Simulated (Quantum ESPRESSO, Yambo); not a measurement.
A series of runs on SnO2 (Cassiterite).

It takes space group P4_2/mnm (No. 136, tetragonal). The conventional cell has a = 4.738 Å, b = 4.738 Å, c = 3.187 Å, α = 90.00°, β = 90.00°, γ = 90.00°. Sn has 6 O at 2.05 to 2.06 Å nearest. O has 3 Sn at 2.05 to 2.06 Å nearest. Farther neighbours and most contacts between anions are not listed.

```
Sn O
1.0
     4.73800    0.00000    0.00000
     0.00000    4.73800    0.00000
     0.00000    0.00000    3.18650
Sn O
2 4
Cartesian
  0.0000 0.0000 0.0000
  2.3690 2.3690 1.5933
  1.4550 1.4550 0.0000
  0.9140 3.8240 1.5933
  3.2830 3.2830 0.0000
  3.8240 0.9140 1.5933
```

The cell and positions come from the Crystallography Open Database and are kept as given unless a step says otherwise.

G0W0 on PBE (4×4×4 mesh, Godby-Needs plasmon pole) with the screening cutoff raised and the other setting held. Program: Yambo 5.3.0.

| run | 1000 × cutoff^(−3/2) (eV^(−3/2)) | G0W0 gap (eV) |
| --- | --- | --- |
| 88 bands, screening to 238.1 eV | 0.2722 | 2.838 |
| 88 bands, screening to 190.5 eV | 0.3803 | 2.828 |
| 88 bands, screening to 74.8 eV | 1.546 | 2.740 |
| 88 bands, screening to 47.6 eV | 3.045 | 2.736 |

**Question.** Fit the values against 1000 × cutoff^(−3/2) by a straight line and predict the withheld run, 88 bands, screening to 149.7 eV (1000 × cutoff^(−3/2) = 0.546). How good is the prediction?

Least squares: the means are x = 1.311 and y = 2.785 eV; Σ(x − x̄)(y − ȳ) = -0.19 and Σ(x − x̄)² = 5.007, so the slope is -0.03794.

G0W0: 2.835 −0.0379 x eV, with an r.m.s. residual of 0.022 eV. It predicts 2.814 eV; the run gave 2.810 eV, a miss of −0.004 eV, 4 % of the range of the series. The miss is well under the scatter of the fit, which is partly luck.

With all rows in place the slope between neighbours lies between -0.108 and -0.002048, so the series is no line and its intercept is not to be trusted; the two rows nearest to it give 2.865 eV.

Bands and cutoff are coupled, so one setting never gives the basis limit.

Limits: not at the basis limit; no spin-orbit coupling; coarse k mesh.

Measured cost of this study's runs, whether or not they are used above (PBE, SnO2, 6 atoms, cutoff 84 Ry), on shared hosts:

| program | run | k-mesh | bands | hardware | wall time |
| --- | --- | --- | --- | --- | --- |
| Quantum ESPRESSO's pw.x | SCF | 4×4×6 | – | 8 MPI ranks of Arm Neoverse V2 | 20 s |
| Quantum ESPRESSO's pw.x | states at fixed density | 4×4×4 | 247 | 8 MPI ranks of Arm Neoverse V2 | 53 s |

Each time is that of one step. Some steps read the files of earlier runs, which need not all be listed here.

[Paths, hosts, dates, memory and timing lines, banners, echoed tables and standing remarks are left out of the program output.]

[Logs are printed without paths, hosts, clocks, repeated set-up lines and the standing remarks that a program may print on its own settings, such as how far it seeks lower states.]

[Runs of the session that timed out or met a known fault of the program may be left out.]

[Hosts, paths, dates, database ids (printed as entryN), source tags and the programs' standing remarks are cut or masked in the printed files.]

[This study's Quantum ESPRESSO runs used version 7.5.]
